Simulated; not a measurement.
# Knight shifts in TiGa3

Aim: the contact shift that conduction electrons give to the nuclei of TiGa3, and how far it is converged.

Calculated with an electronic-structure code; DFT, PBE, plane-wave PAW, default files (PAW set soft_2), collinear spin, scalar-relativistic.

## Step 1: The starting structure

Symmetry: I4/mmm, No. 139, tetragonal system. Conventional cell: a = 3.795 Å, b = 3.795 Å, c = 8.748 Å, α = 90.00°, β = 90.00°, γ = 90.00°. Nearest to Ga lie 8 Ga at 2.68 to 2.90 Å and 4 Ti at 2.90 Å. Ga has 4 Ti at 2.68 Å and 8 Ga at 2.90 Å nearest. Ti has 12 Ga at 2.68 to 2.90 Å nearest. Farther neighbours are not listed.

The cell is an entry of the Crystallography Open Database; it need not be the form that is stable at ambient conditions.

## Step 2: The crystal in a Zeeman field

A field acting on the spins alone polarises the electrons at the Fermi level, and through exchange the cores. The spin density that this leaves at a nucleus gives the contact field (2μ₀/3) μB ρ_s, and its ratio to B is the isotropic contact shift K; the spin-dipolar anisotropy is not included. The field, 400 T, is far above laboratory fields so that the moment stands clear of numerical noise; it splits the spins by 46 meV, against a smearing of 100 meV. The net moment comes from states near the Fermi level, so the mesh must be dense.

input.yaml reads:

```yaml
crystal:
  lattice:
    - [-1.8975, 1.8975, 4.374]
    - [1.8975, -1.8975, 4.374]
    - [1.8975, 1.8975, -4.374]
  atoms:
    - { symbol: Ga, position: [0.25, 0.75, 0.5] }
    - { symbol: Ga, position: [0.75, 0.25, 0.5] }
    - { symbol: Ga, position: [0.5, 0.5, 0.0] }
    - { symbol: Ti, position: [0.0, 0.0, 0.0] }
kpoints:
  mp_grid: { grid: [16, 16, 16] }
scf:
  lower_state_search: "off"
  occupations: { method: fermi_dirac, width: 0.1 }
  convergence: { dr2_threshold: 1.0e-10 }
hamiltonian:
  xc: pbe
output:
  efg:
    contact_densities: true
    quadrupole_moments_barn: { Ga: 0.107, Ti: 0.302 }
  forces: false
  dos: { de: 0.02 }
  write_density: true
  write_potential: true
  elf: true
  volumetric_format: npy
magnetization:
  spin_polarized: true
  magnetic_field: 400
```

Command:

```console
dft run input.yaml --threads 4 --pin off --max-ram 8192MiB --backend cpu --events-out ev --progress --plain --runs-dir out
```

Numbers of over 12 decimals in the logs are rounded to 6 here.

The log of the run:

```text
[a pick of lines, long numbers rounded; other set-up, energy and force rows are left out]
Functional definition: PBE
Basis set: ecut = 420 eV, 1227 PW (Γ)
Symmetry: 16 space group operations
k-points: 349 of 4096
SCF iter   1: F=—  HF=-13851.067982 eV  |F-HF|=—  |Δ(HF+E_count)|=         —  Δρ=2.88e-2 (↑2.88e-2 ↓2.77e-2)  dr2=4.20e0  dr2_m=4.37e-4  M=0.043 μB ∫|m|=0.043 μB  β_m=1.00  ethr=3.10e-3  ⟨swp⟩=5.6  Hψ=82849  notcnv=0
preconditioner: auto → Kerker (q_TF=auto, 2.634 Å⁻¹)  [metal: Δε(μ)=0.001 eV  Ē_g=12.222 eV  σ=0.100 eV  W_gap=0.00  n_scr=14 (ndim 8)  ℏωp=30.7 eV  f_vac=0.000  D(μ)=1.87/eV (n_scr^D=10)]
SCF iter   2: F=—  HF=-13847.303065 eV  |F-HF|=—  |Δ(HF+E_count)|=    3.76e0  Δρ=7.86e-2 (↑7.86e-2 ↓4.81e-2)  dr2=2.99e0  dr2_m=2.15e0  M=3.562 μB ∫|m|=3.562 μB  ethr=3.10e-3  ⟨swp⟩=3.0  Hψ=45062  notcnv=0
SCF iter   3: F=—  HF=-13849.822122 eV  |F-HF|=—  |Δ(HF+E_count)|=         —  Δρ=3.95e-2 (↑3.46e-2 ↓3.95e-2)  dr2=1.17e0  dr2_m=6.54e-1  M=1.090 μB ∫|m|=1.316 μB  β_m=0.30  ethr=3.10e-3  ⟨swp⟩=2.1  Hψ=27874  notcnv=0  defer=1
SCF iter   4: F=—  HF=-13849.938792 eV  |F-HF|=—  |Δ(HF+E_count)|=   1.17e-1  Δρ=3.27e-2 (↑3.27e-2 ↓2.97e-2)  dr2=4.81e-1  dr2_m=4.84e-1  M=0.864 μB ∫|m|=1.079 μB  β_m=0.30  ethr=2.29e-3  ⟨swp⟩=2.0  Hψ=27776  notcnv=0  defer=1
SCF iter   5: F=—  HF=-13849.978908 eV  |F-HF|=—  |Δ(HF+E_count)|=   4.01e-2  Δρ=2.63e-2 (↑2.63e-2 ↓2.29e-2)  dr2=1.21e-1  dr2_m=3.27e-1  M=0.711 μB ∫|m|=0.914 μB  β_m=0.30  ethr=9.43e-4  ⟨swp⟩=2.4  Hψ=31881  notcnv=0  defer=1
SCF iter   6: F=—  HF=-13850.042737 eV  |F-HF|=—  |Δ(HF+E_count)|=   6.38e-2  Δρ=1.95e-2 (↑1.95e-2 ↓1.90e-2)  dr2=5.73e-3  dr2_m=2.11e-1  M=0.600 μB ∫|m|=0.789 μB  β_m=0.30  ethr=2.38e-4  ⟨swp⟩=2.0  Hψ=43320  notcnv=0  defer=1
SCF iter   7: F=—  HF=-13850.104332 eV  |F-HF|=—  |Δ(HF+E_count)|=   6.16e-2  Δρ=1.61e-2 (↑1.61e-2 ↓1.54e-2)  dr2=3.69e-3  dr2_m=1.42e-1  M=0.510 μB ∫|m|=0.685 μB  β_m=0.30  ethr=1.12e-5  ⟨swp⟩=2.1  Hψ=33843  notcnv=0  defer=1
SCF iter   8: F=—  HF=-13850.145250 eV  |F-HF|=—  |Δ(HF+E_count)|=   4.09e-2  Δρ=1.33e-2 (↑1.23e-2 ↓1.33e-2)  dr2=2.00e-3  dr2_m=9.39e-2  M=0.440 μB ∫|m|=0.602 μB  β_m=0.30  ethr=7.24e-6  ⟨swp⟩=2.0  Hψ=41659  notcnv=0  defer=1
SCF iter   9: F=—  HF=-13850.171185 eV  |F-HF|=—  |Δ(HF+E_count)|=   2.59e-2  Δρ=1.10e-2 (↑1.10e-2 ↓1.05e-2)  dr2=2.69e-4  dr2_m=6.67e-2  M=0.375 μB ∫|m|=0.522 μB  β_m=0.30  ethr=3.92e-6  ⟨swp⟩=2.5  Hψ=33600  notcnv=0  defer=1
SCF iter  10: F=—  HF=-13850.189186 eV  |F-HF|=—  |Δ(HF+E_count)|=   1.80e-2  Δρ=9.31e-3 (↑9.31e-3 ↓8.67e-3)  dr2=5.17e-4  dr2_m=4.66e-2  M=0.324 μB ∫|m|=0.455 μB  β_m=0.30  ethr=5.28e-7  ⟨swp⟩=2.0  Hψ=40471  notcnv=0  defer=1
[...]
SCF iter  16: F=—  HF=-13850.232399 eV  |F-HF|=—  |Δ(HF+E_count)|=         —  Δρ=6.39e-4 (↑5.92e-4 ↓6.39e-4)  dr2=2.64e-6  dr2_m=2.19e-4  M=0.035 μB ∫|m|=0.035 μB  β_m=0.75  ethr=5.73e-9  ⟨swp⟩=6.5  Hψ=71916  notcnv=0
SCF iter  17: F=—  HF=-13850.232543 eV  |F-HF|=—  |Δ(HF+E_count)|=   1.44e-4  Δρ=3.95e-4 (↑3.95e-4 ↓3.50e-4)  dr2=2.16e-6  dr2_m=8.02e-5  M=0.043 μB ∫|m|=0.043 μB  β_m=0.88  ethr=5.18e-9  ⟨swp⟩=2.0  Hψ=45433  notcnv=0
SCF iter  18: F=—  HF=-13850.232634 eV  |F-HF|=—  |Δ(HF+E_count)|=   9.11e-5  Δρ=2.02e-4 (↑5.30e-5 ↓2.02e-4)  dr2=5.08e-5  dr2_m=4.14e-6  M=0.052 μB ∫|m|=0.053 μB  β_m=0.71  ethr=4.23e-9  ⟨swp⟩=2.6  Hψ=41675  notcnv=0
SCF iter  19: F=—  HF=-13850.232630 eV  |F-HF|=—  |Δ(HF+E_count)|=   4.04e-6  Δρ=3.76e-5 (↑3.76e-5 ↓3.08e-5)  dr2=1.31e-7  dr2_m=6.59e-7  M=0.054 μB ∫|m|=0.055 μB  β_m=0.85  ethr=4.23e-9  ⟨swp⟩=2.0  Hψ=39867  notcnv=0
SCF iter  20: F=—  HF=-13850.232632 eV  |F-HF|=—  |Δ(HF+E_count)|=   1.45e-6  Δρ=9.60e-6 (↑9.60e-6 ↓7.86e-6)  dr2=6.19e-8  dr2_m=2.22e-8  M=0.055 μB ∫|m|=0.056 μB  β_m=0.72  ethr=2.57e-10  ⟨swp⟩=2.2  Hψ=39971  notcnv=0
SCF iter  21: F=—  HF=-13850.232632 eV  |F-HF|=—  |Δ(HF+E_count)|=   4.46e-8  Δρ=3.47e-6 (↑2.17e-6 ↓3.47e-6)  dr2=9.65e-10  dr2_m=4.41e-9  M=0.055 μB ∫|m|=0.056 μB  β_m=0.81  ethr=1.21e-10  ⟨swp⟩=2.0  Hψ=36761  notcnv=0
SCF iter  22: F=—  HF=-13850.232632 eV  |F-HF|=—  |Δ(HF+E_count)|=   8.02e-9  Δρ=6.81e-7 (↑4.86e-7 ↓6.81e-7)  dr2=5.56e-11  dr2_m=1.87e-10  M=0.055 μB ∫|m|=0.056 μB  β_m=0.91  ethr=1.00e-12  ⟨swp⟩=1.9  Hψ=74148  notcnv=0
SCF iter  23: F=—  HF=-13850.232632 eV  |F-HF|=—  |Δ(HF+E_count)|=  5.11e-10  Δρ=1.85e-7 (↑1.62e-7 ↓1.85e-7)  dr2=3.13e-11  dr2_m=5.94e-12  M=0.055 μB ∫|m|=0.056 μB  β_m=0.73  ethr=1.00e-12  ⟨swp⟩=3.2  Hψ=57408  notcnv=0
SCF iter  24: F=-13850.232632 eV  HF=-13850.232632 eV  |F-HF|=7.28e-12  |Δ(HF+E_count)|=  2.91e-11  Δρ=9.11e-8 (↑6.93e-8 ↓9.11e-8)  dr2=2.69e-12  dr2_m=3.15e-12  M=0.055 μB ∫|m|=0.056 μB  β_m=0.87  ethr=1.00e-12  ⟨swp⟩=3.0  Hψ=50500  notcnv=0
SCF iter  25: F=-13850.232632 eV  HF=-13850.232632 eV  |F-HF|=1.82e-12  |Δ(HF+E_count)|=  9.09e-12  Δρ=1.65e-8 (↑1.65e-8 ↓1.58e-8)  dr2=4.27e-13  dr2_m=7.11e-14  M=0.055 μB ∫|m|=0.056 μB  ethr=1.00e-12  ⟨swp⟩=1.0  Hψ=46104  notcnv=0
SCF converged after 25 iterations
Magnetization: 0.0551 μB (25.5276 up, 25.4724 down)
Absolute magnetization: 0.0559 μB (∫|ρ↑−ρ↓|, with the PAW one-centre terms)
Per-site moments (μB) at R_I (Å): [(0.00146457, 1.106931), (0.00146457, 1.106931), (0.00111898, 1.106931), (0.036192, 1.106931)]
Free energy (F): -13850.232632 eV
Fermi energy:    12.778777 eV
--- PAW observables at the nuclei: V_zz in 10²¹ V/m², potentials from the cell's mean, atoms counted from 1 ---
  atom   1  Ga V_zz =    -2.555029   η = 0.0000   by run symmetry: allowed   C_q = -6.6105 MHz
            electrostatic potential = -4136.213464 V   contact ρ = 187421.585126 e/Å³   contact ρ_s (e/Å³): all electrons -0.071514, valence -0.071033
  atom   2  Ga V_zz =    -2.555029   η = 0.0000   by run symmetry: allowed   C_q = -6.6105 MHz
            electrostatic potential = -4136.213464 V   contact ρ = 187421.585126 e/Å³   contact ρ_s (e/Å³): all electrons -0.071514, valence -0.071033
  atom   3  Ga V_zz =    +9.806841   η = 0.0000   by run symmetry: allowed   C_q = +25.3727 MHz
            electrostatic potential = -4136.314545 V   contact ρ = 187434.249899 e/Å³   contact ρ_s (e/Å³): all electrons -0.036045, valence -0.035862
  atom   4  Ti V_zz =    -1.464740   η = 0.0000   by run symmetry: allowed   C_q = -10.6960 MHz
            electrostatic potential = -2531.778125 V   contact ρ = 56779.552950 e/Å³   contact ρ_s (e/Å³): all electrons -0.022726, valence +0.044258
--- Band table (eV; the first three rows and the last of 698) ---
  k-point 0 ↑: bands = ["-44.0369", "-20.3498", "-20.3498", "-20.2773", "-2.2871", "-2.1619", "-2.1254", "-1.9937", "-1.9937", "-1.9568", "-1.9568", "-1.8914", "-1.8869", "-1.8861", "-1.7617", "-1.7352", "-1.7352", "-1.7191", "-1.5664", "1.4636", "8.8055", "9.6111", "11.4684", "11.4684", "11.5688", "13.1606", "13.8112", "14.8283", "14.8283", "15.7853", "16.1871"]
  k-point 1 ↑: bands = ["-44.0368", "-20.3511", "-20.3508", "-20.2771", "-2.2760", "-2.1524", "-2.1175", "-1.9995", "-1.9872", "-1.9578", "-1.9572", "-1.8866", "-1.8837", "-1.8828", "-1.7683", "-1.7439", "-1.7334", "-1.7251", "-1.5810", "1.5480", "8.8638", "9.6048", "10.9235", "11.4465", "11.4492", "13.3418", "13.7436", "14.8878", "14.9230", "15.5348", "15.8532"]
  k-point 2 ↑: bands = ["-44.0365", "-20.3547", "-20.3535", "-20.2766", "-2.2479", "-2.1255", "-2.0934", "-2.0132", "-1.9696", "-1.9611", "-1.9586", "-1.8773", "-1.8737", "-1.8722", "-1.7843", "-1.7680", "-1.7421", "-1.7379", "-1.6161", "1.8009", "9.0208", "9.5722", "10.0604", "11.1536", "11.3895", "12.4684", "14.5640", "14.9839", "15.0117", "15.0329", "15.8970"]
  k-point 348 ↓: bands = ["-43.9560", "-20.2715", "-20.2715", "-20.1935", "-2.2277", "-2.1806", "-2.0973", "-2.0973", "-2.0124", "-1.9494", "-1.8511", "-1.8296", "-1.7506", "-1.7506", "-1.6885", "-1.6885", "-1.6760", "-1.6219", "-1.5197", "3.0387", "4.2252", "10.7109", "11.6177", "11.6177", "12.7013", "13.7058", "13.7058", "13.9128", "15.8437", "17.0145", "18.3747"]
```

It took 61 s on 4 threads of Arm Neoverse V1, shared host; peak memory 1.1 GiB; 4 min of CPU time.

The moment is 0.0551 μB a cell, a spin susceptibility of 19.2 × 10⁻⁶ emu per mole of atoms. With 7.769 T for 1 e/Å³:

```csv
site,nucleus,contact shift (ppm),from valence states,rest (mostly cores)
Ga(1),71Ga,-1390,-1380,-9.3
Ga(2),71Ga,-700,-697,-3.6
Ti,47Ti,-441,860,-1300
```

The split depends on the files: semicore shells that they treat as valence count in the first part.

Spin density in the ac plane of the conventional cell at fractional y = 0.000, with atoms of Ga and Ti within 0.2 Å of it.

Ten even steps from '_' (-0.02 × 1e-2 e/Å³) to '@' (2.89 × 1e-2 e/Å³), each cell a mean:
```
%%++::__________________--##
--::..__________________::--
....______________________..
____________________________
____________________________
____________________________
____________________________
____________________________
____________________________
____________________________
____________________________
____________________________
____________________________
____________________________
____________________________
____________________________
____________________________
____________________________
____________________________
____________________________
____________________________
......__________________....
++==..________________..::++
@@**::__________________--%%
```
Columns run along a (3.8 Å), rows up along c (8.7 Å), edges of the conventional cell, whose origin can differ from the input's. Atoms in or near the plane, at fractional coordinates: Ga at (0.50, 0.25), Ga at (0.50, 0.75), Ga at (0.00, 0.50), Ti at (0.00, 0.00).

## Step 3: Is the response linear?

The shift is a ratio that holds only while the moment grows in step with the field, so the field is doubled.

input.yaml, as its differences from that of step 2:

```diff
@@ -23,9 +23,4 @@
   forces: false
-  dos: { de: 0.02 }
-  write_density: true
-  write_potential: true
-  elf: true
-  volumetric_format: npy
 magnetization:
   spin_polarized: true
-  magnetic_field: 400
+  magnetic_field: 800
```

The log of the run:

```text
[a pick of lines, long numbers rounded; other set-up, energy and force rows are left out]
[...]
Basis set: ecut = 420 eV, 1227 PW (Γ)
[... 1 set-up line as in the run before ...]
k-points: 349 of 4096
[...]
SCF converged after 20 iterations
Magnetization: 0.1103 μB (25.5551 up, 25.4449 down)
Absolute magnetization: 0.1119 μB (∫|ρ↑−ρ↓|, with the PAW one-centre terms)
Per-site moments (μB) at R_I (Å): [(0.00292797, 1.106931), (0.00292797, 1.106931), (0.00223621, 1.106931), (0.072439, 1.106931)]
Free energy (F): -13850.234546 eV
Fermi energy:    12.780592 eV
[...]
atom   1  Ga V_zz =    -2.546675   η = 0.0000   by run symmetry: allowed   C_q = -6.5889 MHz
[...]
atom   2  Ga V_zz =    -2.546675   η = 0.0000   by run symmetry: allowed   C_q = -6.5889 MHz
[...]
atom   3  Ga V_zz =    +9.808095   η = 0.0000   by run symmetry: allowed   C_q = +25.3760 MHz
[...]
atom   4  Ti V_zz =    -1.462971   η = 0.0000   by run symmetry: allowed   C_q = -10.6831 MHz
[...]
```

Wall time 49 s (4 threads); peak memory 1.1 GiB; 2.9 min of CPU time.

The moment goes from 0.0551 to 0.110 μB, a factor of 2.00, and the shift of Ga(1) from -1390 to -1390 ppm. The response is linear on all sites, to 3 % of the larger of shift and valence part or 3 ppm; the largest move is -4 ppm, on Ga(2).

## Step 4: How settled the numbers are

Each row names what differs in the settings from the first run, the PAW files staying the same unless named (PBE, default files (PAW set soft_2), mesh 16×16×16, fermi dirac smearing of 0.1 eV, cutoff 420 eV, 400 T). Shifts in ppm; times on 4 threads of Arm Neoverse V1, shared host.

```csv
run,time,χ_s (10⁻⁶ emu/mol),Ga(1),Ga(2),Ti
first run,61 s,19.2,-1390,-700,-441
"r2SCAN, cutoff 500 eV",2.4 min,22.4,-2510,-1830,-360
PBEsol,51 s,18.7,-1210,-543,-454
fermi dirac 0.2 eV,57 s,20.3,-1380,-765,-465
```

## Step 5: Results

| Quantity | Value |
| --- | --- |
| 71Ga contact shift, Ga(1) | -1390 ppm |
| 71Ga contact shift, Ga(2) | -700 ppm |
| 47Ti contact shift | -441 ppm |
| spin susceptibility | 19.2 × 10⁻⁶ emu per mole of atoms |

In words: The spin part of the Knight shift is -1390 ppm on Ga(1), -700 ppm on Ga(2) and -441 ppm on Ti in the first run. For its size, with shifts under 60 ppm counted as 60, Ga(2) moves most with the settings. Widening the smearing to 0.2 eV changes the shift of Ga(2) by -65 ppm. No row of the table has a finer mesh on this cell, so the value may still hold a sampling error. Another functional changes the shift of Ga(2) by -1127 ppm (r2SCAN, with its higher cutoff) and +157 ppm (PBEsol). Over the rows of this table on the first cell the shift spans -2510 to -1210 ppm on Ga(1), -1830 to -543 ppm on Ga(2) and -465 to -360 ppm on Ti. 1 further run of this session (failed, refused or on trial settings) is not shown. The orbital shift is left out; on d- and f-block metals such as Ti it can be large.

[Logs are printed without paths, hosts, clocks, repeated set-up lines and the standing remarks that a program may print on its own settings, such as how far it seeks lower states.]

[Hosts, paths, dates, database ids (printed as entryN), source tags and the programs' standing remarks are cut or masked in the printed files.]
